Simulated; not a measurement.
# Band gap of CBrF3 (P2_1/c) from density functionals to GW, part 2 of 3

What gap does each level of theory give for CBrF3 (P2_1/c), and in what time?

Density functionals, hybrids and G0W0, plane waves, PAW. Known limits of the many-body steps: finite bands, screening cutoff and k mesh; no spin-orbit coupling in G0W0; screening cutoff under 40 eV in some runs.

So far. Step 4 (PBE on the 4×4×4 mesh): Over mesh and path the gap is 4.897 eV, from k = (-0.500, 0.350, 0.000) to k = Γ. The least direct gap found is 4.954 eV, at k = (0.000, 0.000, 0.150). On the 4×4×4 mesh alone the same run gives 4.906 eV, so that mesh misses an edge of PBE: 4.906 − 4.897 = +0.009 eV. PBE against PBEsol: 4.897 − 4.877 = +0.020 eV, with the same mesh, files and cutoff, and both edges at the same k points.

In doubt: masses and optical values from hybrid runs of this build are listed as unsure (step 11), which bears on the screening that GW takes from such a start.

## 6. r2SCAN on the 4×4×4 mesh

r2SCAN is a meta-GGA: it depends on the kinetic-energy density as well as on the density and its gradient.

This step: DFT, r2SCAN, plane waves, PAW; PAW set soft_1.

input.yaml reads:

```yaml
crystal:
  lattice:
    - [7.9616, 0.0, 0.0]
    - [0.0, 5.8533, 0.0]
    - [-3.0148630402, 0.0, 7.5675568613]
  atoms:
    - { symbol: C, position: [0.8019228836, 0.1087765861, 0.6875466131] }
    - { symbol: C, position: [0.1980771164, 0.6087765861, 0.8124533869] }
    - { symbol: C, position: [0.1980771164, 0.8912234139, 0.3124533869] }
    - { symbol: C, position: [0.8019228836, 0.3912234139, 0.1875466131] }
    - { symbol: Br, position: [0.6476672577, 0.8868198133, 0.741661624] }
    - { symbol: Br, position: [0.3523327423, 0.3868198133, 0.758338376] }
    - { symbol: Br, position: [0.3523327423, 0.1131801867, 0.258338376] }
    - { symbol: Br, position: [0.6476672577, 0.6131801867, 0.241661624] }
    - { symbol: F, position: [0.9620068759, 0.121725103, 0.8217929354] }
    - { symbol: F, position: [0.0379931241, 0.621725103, 0.6782070646] }
    - { symbol: F, position: [0.0379931241, 0.878274897, 0.1782070646] }
    - { symbol: F, position: [0.9620068759, 0.378274897, 0.3217929354] }
    - { symbol: F, position: [0.7241975736, 0.3156138772, 0.6613413935] }
    - { symbol: F, position: [0.2758024264, 0.8156138772, 0.8386586065] }
    - { symbol: F, position: [0.2758024264, 0.6843861228, 0.3386586065] }
    - { symbol: F, position: [0.7241975736, 0.1843861228, 0.1613413935] }
    - { symbol: F, position: [0.8298667462, 0.0478050269, 0.5413839642] }
    - { symbol: F, position: [0.1701332538, 0.5478050269, 0.9586160358] }
    - { symbol: F, position: [0.1701332538, 0.9521949731, 0.4586160358] }
    - { symbol: F, position: [0.8298667462, 0.4521949731, 0.0413839642] }
kpoints:
  mp_grid: { grid: [4, 4, 4] }
  band_path:
    path:
      - [0.0, 0.0, 0.0]
      - [0.0, 0.5, 0.0]
      - [0.0, 0.5, 0.5]
      - [0.0, 0.0, 0.5]
      - [-0.5, 0.0, 0.5]
      - [-0.5, 0.5, 0.5]
      - [-0.5, 0.5, 0.0]
      - [-0.5, 0.0, 0.0]
      - [-0.5, 0.35, 0.0]
      - [0.0, 0.0, 0.15]
    npoints: 1
hamiltonian:
  xc: r2scan
  pseudopotentials: { kind: paw, paw: { folder: soft_1 } }
scf:
  occupations: { method: fixed }
  n_extra_bands: 10
output:
  eigenvalues: true
  forces: true
  stress: true
```

Started as:

```bash
$ dft run input.yaml --threads 2 --pin off --max-ram 92160MiB --backend cuda --events-out ev --progress --plain --runs-dir out --devices 1 --max-vram 13GiB
```

Numbers of over 12 decimals in the logs are rounded to 6 here.

What it wrote:

```text
[...]
GPUs: using 1 of 1 available (devices: 1).
[...]
GPU FFT provider: cuFFT
GPU libraries: cuBLAS 13.8.2, cuFFT 12.4.0, cuSOLVER 12.3.4
Crystal: 20 atoms, lattice volume = 352.661 Å³
Basis set: ecut = 500 eV, 8943 PW (Γ), exchange–correlation on 240×180×240 points (64 copies of the dense FFT grid, shifted against one another)
[...]
k-point 0: bands = [... 60 lower, -0.6087, -0.5194, -0.4721, -0.4565, 4.9817, 5.2708, 5.5415, 5.6359, ... 6 higher]
  k-point 1: bands = [... 60 lower, -0.5702, -0.5569, -0.5240, -0.4299, 5.0101, 5.2119, 5.5833, 5.6406, ... 6 higher]
  k-point 2: bands = [... 60 lower, -0.5769, -0.5769, -0.4691, -0.4691, 5.0961, 5.0961, 5.6336, 5.6336, ... 6 higher]
  k-point 29: bands = [... 60 lower, -0.6795, -0.6795, -0.5156, -0.5156, 5.3009, 5.3009, 5.4494, 5.4494, ... 6 higher]
[key lines of the parts left out:]
SCF converged after 10 iterations
Free energy (F): -21888.863545 eV
Fermi energy:    -0.396290 eV
P = ⅓ Tr σ = -1.2732 GPa (-12.732 kbar)
```

Elapsed: 16 s, on 1 × NVIDIA H100 80GB HBM3 (shared by 6 runs) with 2 threads of AMD EPYC 7R13 (Zen 3), shared host; peak memory 1.4 GiB.

This step gave:

```yaml
pressure: -1.273 GPa
gap: 5.369 eV
valence_top_at: k = (-0.500, 0.350, 0.000)
conduction_bottom_at: Γ
least_direct_gap: 5.425 eV
```

Over mesh and listed points the gap is 5.369 eV, from k = (-0.500, 0.350, 0.000) to k = Γ. The least direct gap found is 5.425 eV, at k = (0.000, 0.000, 0.150). On the 4×4×4 mesh alone the same run gives 5.378 eV, so that mesh misses an edge of r2SCAN: 5.378 − 5.369 = +0.009 eV. r2SCAN against PBE: 5.369 − 4.897 = +0.472 eV. The runs also differ in plane-wave cutoff (420 eV and 500 eV), so how much of this comes from the functional alone is not known.

## 7. HSE06 on the 2×4×2 mesh

HSE06 mixes in a quarter of exact exchange at short range.

This step: DFT, HSE06, plane waves, PAW; PAW set soft_1.

Changes to input.yaml since step 6:

```diff
@@ -27,3 +27,3 @@
 kpoints:
-  mp_grid: { grid: [4, 4, 4] }
+  mp_grid: { grid: [2, 4, 2] }
   band_path:
@@ -42,3 +42,3 @@
 hamiltonian:
-  xc: r2scan
+  xc: hse06
   pseudopotentials: { kind: paw, paw: { folder: soft_1 } }
@@ -49,3 +49,5 @@
   eigenvalues: true
-  forces: true
-  stress: true
+  write_density: true
+  write_potential: true
+  elf: true
+  volumetric_format: npy
```

What it wrote:

```text
[...]
GPUs: using 1 of 1 available (devices: 1).
[...]
davidson cushion auto → on  (no smearing: the cushion is to keep the highest requested band from converging to the state above it; pin scf.eigensolver.cushion to override)
[...]
GPU FFT provider: cuFFT
GPU libraries: cuBLAS 13.8.2, cuFFT 12.4.0, cuSOLVER 12.3.4
Crystal: 20 atoms, lattice volume = 352.661 Å³
Basis set: ecut = 420 eV, 6897 PW (Γ)
[...]
Fermi energy:    -0.969704 eV
[...]
--- Band table (eV; the first three rows and the last of 12) ---
  k-point 0: bands = [... 60 lower, -1.1965, -1.0956, -1.0436, -1.0328, 5.4858, 5.8028, 6.0343, 6.1883, ... 6 higher]
  k-point 1: bands = [... 60 lower, -1.1614, -1.1614, -1.0431, -1.0431, 5.6098, 5.6098, 6.1756, 6.1756, ... 6 higher]
  k-point 2: bands = [... 60 lower, -1.3440, -1.2102, -1.0262, -0.9854, 5.5870, 5.8822, 6.1445, 6.1916, ... 6 higher]
  k-point 11: bands = [... 60 lower, -1.2667, -1.2667, -1.0907, -1.0907, 5.8135, 5.8135, 5.9929, 5.9929, ... 6 higher]
[key lines of the parts left out:]
Free energy (F): -21834.808398 eV
```

The job ended after 84 s (1 × NVIDIA H100 80GB HBM3 (shared by 6 runs) with 2 threads; peak memory 1.8 GiB).

Numbers from this step:

- gap: 6.446 eV
- valence top at: k = (-0.500, 0.350, 0.000)
- conduction bottom at: Γ
- least direct gap: 6.501 eV
- exact-exchange fraction: 0.25

Over mesh and listed points the gap is 6.446 eV, from k = (-0.500, 0.350, 0.000) to k = Γ. The least direct gap found is 6.501 eV, at k = (0.000, 0.000, 0.150). On the 2×4×2 mesh alone the same run gives 6.455 eV, so that mesh misses an edge of HSE06: 6.455 − 6.446 = +0.009 eV. HSE06 against PBE: 6.446 − 4.897 = +1.549 eV. The runs also differ in mesh (4×4×4 and 2×4×2), so how much of this comes from the functional alone is not known.

## 8. PBE0 on the 2×4×2 mesh

PBE0 mixes in a quarter of exact exchange at all distances.

This step: DFT, PBE0, plane waves, PAW; PAW set soft_1.

Changes to input.yaml since step 7:

```diff
@@ -42,3 +42,3 @@
 hamiltonian:
-  xc: hse06
+  xc: pbe0
   pseudopotentials: { kind: paw, paw: { folder: soft_1 } }
```

What it wrote:

```text
[...]
GPUs: using 1 of 1 available (devices: 1).
[...]
GPU FFT provider: cuFFT
GPU libraries: cuBLAS 13.8.2, cuFFT 12.4.0, cuSOLVER 12.3.4
Crystal: 20 atoms, lattice volume = 352.661 Å³
Basis set: ecut = 420 eV, 6897 PW (Γ)
Bands: 74, of which v1, the nominal top of the filled ones, is band 64 counted from 1 (63 counted from 0)
Symmetry: 4 space group operations
[...]
k-points: 12 of 16
[...]
Fermi energy:    -1.366496 eV
[...]
--- Band table (eV; the first three rows and the last of 12) ---
  k-point 0: bands = [... 60 lower, -1.5967, -1.4939, -1.4412, -1.4306, 5.8663, 6.1870, 6.4129, 6.5747, ... 6 higher]
  k-point 1: bands = [... 60 lower, -1.5605, -1.5605, -1.4409, -1.4409, 5.9915, 5.9915, 6.5607, 6.5607, ... 6 higher]
  k-point 2: bands = [... 60 lower, -1.7469, -1.6104, -1.4235, -1.3824, 5.9684, 6.2671, 6.5314, 6.5771, ... 6 higher]
  k-point 11: bands = [... 60 lower, -1.6677, -1.6677, -1.4895, -1.4895, 6.1957, 6.1957, 6.3783, 6.3783, ... 6 higher]
[key lines of the parts left out:]
Free energy (F): -21835.905535 eV
```

Wall time 79 s (1 × NVIDIA H100 80GB HBM3 (shared by 6 runs) with 2 threads); peak memory 1.7 GiB.

This step gave:

| Quantity | Value |
| --- | --- |
| gap | 7.223 eV |
| valence top at | k = (-0.500, 0.350, 0.000) |
| conduction bottom at | Γ |
| least direct gap | 7.279 eV |
| exact-exchange fraction | 0.25 |

Over mesh and listed points the gap is 7.223 eV, from k = (-0.500, 0.350, 0.000) to k = Γ. The least direct gap found is 7.279 eV, at k = (0.000, 0.000, 0.150). On the 2×4×2 mesh alone the same run gives 7.233 eV, so that mesh misses an edge of PBE0: 7.233 − 7.223 = +0.010 eV. PBE0 against HSE06: 7.223 − 6.446 = +0.777 eV, with the same mesh, files and cutoff, and both edges at the same k points.

## 9. DDH-PBE0 on the 2×4×2 mesh

The input asks for a share of exact exchange of one over the crystal's ε∞, which the program works out first.

This step: DFT, dielectric-dependent PBE0 (fraction 1/eps_inf of PBE), plane waves, PAW; PAW set soft_1.

Changes to input.yaml since step 8:

```diff
@@ -26,2 +26,3 @@
     - { symbol: F, position: [0.8298667462, 0.4521949731, 0.0413839642] }
+  host: atoms
 kpoints:
@@ -42,3 +43,6 @@
 hamiltonian:
-  xc: pbe0
+  xc:
+    exchange: pbe
+    correlation: pbe
+    exx: { coeff: inverse_dielectric }
   pseudopotentials: { kind: paw, paw: { folder: soft_1 } }
@@ -49,5 +53 @@
   eigenvalues: true
-  write_density: true
-  write_potential: true
-  elf: true
-  volumetric_format: npy
```

What it wrote:

```text
[...]
the fraction of exact exchange is that of a crystal of C4Br4F12
GPUs: using 1 of 1 available (devices: 1).
[...]
a weight of exact exchange comes from the crystal, and the text's number only plans the run
Solving k-mesh 2×2×2 for the fraction of exact exchange
[...]
Fermi energy:    -2.562717 eV
[...]
--- Band table (eV; the first three rows and the last of 12) ---
  k-point 0: bands = [... 60 lower, -2.8118, -2.6939, -2.6366, -2.6307, 6.6376, 6.9947, 7.2325, 7.4301, ... 6 higher]
  k-point 1: bands = [... 60 lower, -2.7701, -2.7701, -2.6385, -2.6385, 6.7734, 6.7734, 7.4147, 7.4147, ... 6 higher]
  k-point 2: bands = [... 60 lower, -2.9641, -2.8194, -2.6176, -2.5774, 6.7485, 7.0831, 7.3805, 7.4239, ... 6 higher]
  k-point 11: bands = [... 60 lower, -2.8807, -2.8807, -2.6884, -2.6884, 6.9977, 6.9977, 7.2067, 7.2067, ... 6 higher]
[key lines of the parts left out:]
Free energy (F): -21841.514059 eV
```

The job ended after 1.7 min (1 × NVIDIA H100 80GB HBM3 (shared by 6 runs) with 2 threads; peak memory 2.2 GiB; 2.6 min of CPU time).

Numbers from this step:

```
gap                     : 9.189 eV
valence top at          : k = (-0.500, 0.350, 0.000)
conduction bottom at    : Γ
least direct gap        : 9.246 eV
exact-exchange fraction : 0.4586
```

Over mesh and listed points the gap is 9.189 eV, from k = (-0.500, 0.350, 0.000) to k = Γ. The least direct gap found is 9.246 eV, at k = (0.000, 0.000, 0.150). On the 2×4×2 mesh alone the same run gives 9.200 eV, so that mesh misses an edge of DDH-PBE0: 9.200 − 9.189 = +0.011 eV. DDH-PBE0 against PBE0: 9.189 − 7.223 = +1.966 eV, with the same mesh, files and cutoff, and both edges at the same k points.

## 10. G0W0@PBE, 2×2×2 mesh, 1052 empty bands, screening to 120 eV, PAW set soft_1 files

G0W0 replaces the xc potential by a self-energy built once from the orbitals of the start. Levels are corrected in the window of bands that the input names, at points of the mesh.

This step: G0W0 on PBE, plane waves, PAW; PAW set soft_1.

Changes to input.yaml since step 9:

```diff
@@ -26,23 +26,6 @@
     - { symbol: F, position: [0.8298667462, 0.4521949731, 0.0413839642] }
-  host: atoms
 kpoints:
-  mp_grid: { grid: [2, 4, 2] }
-  band_path:
-    path:
-      - [0.0, 0.0, 0.0]
-      - [0.0, 0.5, 0.0]
-      - [0.0, 0.5, 0.5]
-      - [0.0, 0.0, 0.5]
-      - [-0.5, 0.0, 0.5]
-      - [-0.5, 0.5, 0.5]
-      - [-0.5, 0.5, 0.0]
-      - [-0.5, 0.0, 0.0]
-      - [-0.5, 0.35, 0.0]
-      - [0.0, 0.0, 0.15]
-    npoints: 1
+  mp_grid: { grid: [2, 2, 2] }
 hamiltonian:
-  xc:
-    exchange: pbe
-    correlation: pbe
-    exx: { coeff: inverse_dielectric }
+  xc: pbe
   pseudopotentials: { kind: paw, paw: { folder: soft_1 } }
@@ -50,4 +33,7 @@
   occupations: { method: fixed }
-  n_extra_bands: 10
-output:
-  eigenvalues: true
+gw:
+  n_empty_bands: 1052
+  ecut_chi: 120.0
+  qp_bands: [v4, c4]
+  qp_kpoints: band_edges
+  screening: { model: contour_deformation }
```

What it wrote:

```text
GPUs: using 1 of 1 available (devices: 1).
[...]
GPU FFT provider: cuFFT
GPU libraries: cuBLAS 13.8.2, cuFFT 12.4.0, cuSOLVER 12.3.4
Crystal: 20 atoms, lattice volume = 352.661 Å³
Basis set: ecut = 420 eV, 6897 PW (Γ)
Bands: 84, of which v1, the nominal top of the filled ones, is band 64 counted from 1 (63 counted from 0)
Symmetry: 4 space group operations
[...]
k-points: 8
[...]
0    68      5.5727   -11.3782    -3.6231   -17.0967  0.8291     7.7099     7.6682  root
[...]
7    65      5.2538   -10.4724    -3.4923   -15.9416  0.8346     7.2635     7.2307  root
     7    66      5.2538   -10.4724    -3.4923   -15.9416  0.8346     7.2635     7.2307  root
     7    67      5.4070   -11.0222    -3.5507   -16.6250  0.8311     7.4965     7.4591  root
     7    68      5.4070   -11.0222    -3.5507   -16.6250  0.8311     7.4965     7.4591  root
[key lines of the parts left out:]
SCF converged after 10 iterations
Free energy (F): -21830.083603 eV
Fermi energy:    0.045670 eV
```

Wall time 82 s (1 × NVIDIA H100 80GB HBM3 (shared by 6 runs) with 2 threads); peak memory 3.2 GiB; 2.4 min of CPU time.

Numbers from this step:

- bands summed: 1116
- RPA ε∞ on this mesh (eigenvalues): 1.945, 2.125, 2.158
- plane waves in the screening matrix: 1037
- G0W0 gap over the corrected points: 9.031 eV
- k of the valence top: -0.5, -0.5, 0
- k of the conduction bottom: 0, 0, 0
- starting gap on the mesh: 4.916 eV
- Z at the valence top: 0.8258
- Z at the conduction bottom: 0.8360
- least direct G0W0 gap over the corrected points: 9.084 eV

Over all 8 irreducible mesh points the G0W0 gap is 9.031 eV, from k = (-0.500, -0.500, 0.000) to k = Γ. The PBE gap of this run on the mesh is 4.916 eV. The two states that bound the G0W0 gap lie that far apart at the start, so the correction of the gap is 9.031 − 4.916 = +4.115 eV.

## 11. G0W0@HSE06, 2×2×2 mesh, 1052 empty bands, screening to 120 eV, PAW set soft_1 files

This step: G0W0 on HSE06, plane waves, PAW; PAW set soft_1.

Changes to input.yaml since step 10:

```diff
@@ -29,3 +29,3 @@
 hamiltonian:
-  xc: pbe
+  xc: hse06
   pseudopotentials: { kind: paw, paw: { folder: soft_1 } }
```

What it wrote:

```text
GPUs: using 1 of 1 available (devices: 1).
[...]
GPU FFT provider: cuFFT
GPU libraries: cuBLAS 13.8.2, cuFFT 12.4.0, cuSOLVER 12.3.4
Crystal: 20 atoms, lattice volume = 352.661 Å³
Basis set: ecut = 420 eV, 6897 PW (Γ)
Bands: 84, of which v1, the nominal top of the filled ones, is band 64 counted from 1 (63 counted from 0)
Symmetry: 4 space group operations
[...]
k-points: 8
[...]
0    67      6.0350   -10.0496    -3.1969   -14.7929  0.8662     7.5937     7.5813  root
     0    68      6.1888   -10.8633    -3.2925   -15.8737  0.8579     7.9231     7.9067  root
[...]
7    65      5.8136    -9.9058    -3.1791   -14.7032  0.8626     7.4452     7.4319  root
     7    66      5.8136    -9.9058    -3.1791   -14.7032  0.8626     7.4452     7.4319  root
     7    67      5.9930   -10.4947    -3.2292   -15.4114  0.8595     7.6957     7.6805  root
     7    68      5.9930   -10.4947    -3.2292   -15.4114  0.8595     7.6957     7.6805  root
[key lines of the parts left out:]
Free energy (F): -21834.807519 eV
Fermi energy:    -0.977663 eV
```

Wall time 3.5 min (1 × NVIDIA H100 80GB HBM3 (shared by 6 runs) with 2 threads); peak memory 3.5 GiB; 4.3 min of CPU time.

This step gave:

```
bands summed                                    : 1116
RPA ε∞ on this mesh (eigenvalues)               : 1.808, 1.941, 1.967
plane waves in the screening matrix             : 1037
G0W0 gap over the corrected points              : 9.650 eV
k of the valence top                            : -0.5, -0.5, 0
k of the conduction bottom                      : 0, 0, 0
starting gap on the mesh                        : 6.463 eV
Z at the valence top                            : 0.8536
Z at the conduction bottom                      : 0.8636
least direct G0W0 gap over the corrected points : 9.707 eV
```

Over all 8 irreducible mesh points the G0W0 gap is 9.650 eV, from k = (-0.500, -0.500, 0.000) to k = Γ. The HSE06 gap of this run on the mesh is 6.463 eV. The two states that bound the G0W0 gap lie that far apart at the start, so the correction of the gap is 9.650 − 6.463 = +3.187 eV. G0W0@HSE06 against G0W0@PBE with 1116 bands: 9.650 − 9.031 = +0.619 eV, with the same mesh, files and cutoffs, and both edges at the same k points.

## 12. G0W0@LDA, 2×2×2 mesh, 1052 empty bands, screening to 120 eV, PAW set soft_1 files

This step: G0W0 on LDA, plane waves, PAW; PAW set soft_1.

Changes to input.yaml since step 11:

```diff
@@ -29,4 +29,4 @@
 hamiltonian:
-  xc: hse06
-  pseudopotentials: { kind: paw, paw: { folder: soft_1 } }
+  xc: lda
+  pseudopotentials: { kind: paw, paw: { folder: soft_1 }, xc_functional: pbe }
 scf:
```

What it wrote:

```text
GPUs: using 1 of 1 available (devices: 1).
[...]
GPU FFT provider: cuFFT
GPU libraries: cuBLAS 13.8.2, cuFFT 12.4.0, cuSOLVER 12.3.4
Crystal: 20 atoms, lattice volume = 352.661 Å³
Basis set: ecut = 420 eV, 6897 PW (Γ)
Bands: 84, of which v1, the nominal top of the filled ones, is band 64 counted from 1 (63 counted from 0)
Symmetry: 4 space group operations
[...]
k-points: 8
[...]
0    68      5.1917   -11.2839    -3.7370   -17.2596  0.8248     7.4836     7.4304  root
[...]
7    65      4.8511   -10.2895    -3.6001   -16.0324  0.8311     7.0366     6.9940  root
     7    66      4.8511   -10.2895    -3.6001   -16.0324  0.8311     7.0366     6.9940  root
     7    67      5.0279   -10.9374    -3.6653   -16.8061  0.8268     7.2793     7.2312  root
     7    68      5.0279   -10.9374    -3.6653   -16.8061  0.8268     7.2793     7.2312  root
[key lines of the parts left out:]
SCF converged after 10 iterations
Free energy (F): -21264.992441 eV
Fermi energy:    -0.216459 eV
```

It took 48 s on 1 × NVIDIA H100 80GB HBM3 (shared by 6 runs) with 2 threads; peak memory 3.2 GiB; 69 s of CPU time.

This step gave:

| Item | Value |
| --- | --- |
| bands summed | 1116 |
| RPA ε∞ on this mesh (eigenvalues) | 1.997, 2.183, 2.214 |
| plane waves in the screening matrix | 1037 |
| G0W0 gap over the corrected points | 8.831 eV |
| k of the valence top | -0.5, -0.5, 0 |
| k of the conduction bottom | 0, 0, 0 |
| starting gap on the mesh | 4.785 eV |
| Z at the valence top | 0.8212 |
| Z at the conduction bottom | 0.8321 |
| least direct G0W0 gap over the corrected points | 8.888 eV |

Over all 8 irreducible mesh points the G0W0 gap is 8.831 eV, from k = (-0.500, -0.500, 0.000) to k = Γ. The LDA gap of this run on the mesh is 4.785 eV. The two states that bound the G0W0 gap lie that far apart at the start, so the correction of the gap is 8.831 − 4.785 = +4.046 eV. G0W0@LDA against G0W0@HSE06 with 1116 bands: 8.831 − 9.650 = −0.819 eV, with the same mesh, files and cutoffs, and both edges at the same k points.

[end of part 2 of 3]

[Paths, hosts, dates, memory and timing lines, banners, echoed tables and standing remarks are left out of the program output.]

[Logs are printed without paths, hosts, clocks, repeated set-up lines and the standing remarks that a program may print on its own settings, such as how far it seeks lower states.]

[Runs of the session that timed out or met a known fault of the program may be left out.]

[Cells called generated may have been cut or substituted from an entry of the Crystallography Open Database or the Materials Project.]

[Hosts, paths, dates, database ids (printed as entryN), source tags and the programs' standing remarks are cut or masked in the printed files.]

[Where an RPA ε∞ is given, it is that of the G0W0 mesh and is not shown converged in it. Names of k-points follow the symmetry that the program found, which can be lower than the space group named. Band edges on a path are those of the sampled points; other points can move an edge, and change direct to indirect where valleys lie close.]

[Hybrid gaps are those of their k-mesh and are not shown converged in it.]
